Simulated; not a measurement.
Computed results, one entry a study.

```
From HSE06 to G0W0: CsSnBr3 (Pm-3m)
1.0
     5.83901    0.00000    0.00000
     0.00000    5.83901    0.00000
     0.00000    0.00000    5.83901
Cs Sn Br
1 1 3
Direct
  0.00000 0.00000 0.00000
  0.50000 0.50000 0.50000
  0.50000 0.00000 0.50000
  0.50000 0.50000 0.00000
  0.00000 0.50000 0.50000
# method: G0W0 on HSE06, plane waves, PAW (and 1 further level or step)
# program: unnamed code
# settings of one run: cutoff 420 eV, 4×4×4 k-mesh, default PAW, empty bands 1091, screening cutoff 180 eV, screening contour deformation, QP bands (v2, c2)
# cost: 2 runs, 2.9 min in all on 1 × NVIDIA H100 80GB HBM3 (shared by 6 runs) with 3 threads of AMD EPYC 7R13 (Zen 3), shared host (the runs of this entry)
# notes: In doubt: masses and optical values from hybrid runs of this build are listed as unsure (in some of the runs), which bears on the screening that GW takes from such a start. The cell and positions are those that the Materials Project relaxed with its own functionals (PBE, PBE+U or r2SCAN), kept fixed. Limits: no spin-orbit coupling. The differences hold parts that these runs do not separate: finite bands, cutoffs and mesh, points of the zone that were not corrected, the start of G0W0, spin-orbit coupling missing from it, static nuclei, no electron-hole attraction, a cell that is not a measured one, and what each experiment reads as the gap. [rest of the remark cut]
# HSE06 gap over mesh and listed points: 0.933 eV, direct, at k = (0.500, 0.500, 0.500)
# G0W0@HSE06 gap over 3 of 10 irreducible mesh points: 1.490 eV, direct, at k = (-0.500, -0.500, -0.500)
# GW settings: 4×4×4 mesh, 1091 empty bands, screening to 180 eV
# known limits: finite bands, screening cutoff and k mesh; no spin-orbit coupling in G0W0
```

[Paths, hosts, dates, memory and timing lines, banners, echoed tables and standing remarks are left out of the program output.]

[Logs are printed without paths, hosts, clocks, repeated set-up lines and the standing remarks that a program may print on its own settings, such as how far it seeks lower states.]

[Runs of the session that timed out or met a known fault of the program may be left out.]

[Cells called generated may have been cut or substituted from an entry of the Crystallography Open Database or the Materials Project.]

[Hosts, paths, dates, database ids (printed as entryN), source tags and the programs' standing remarks are cut or masked in the printed files.]
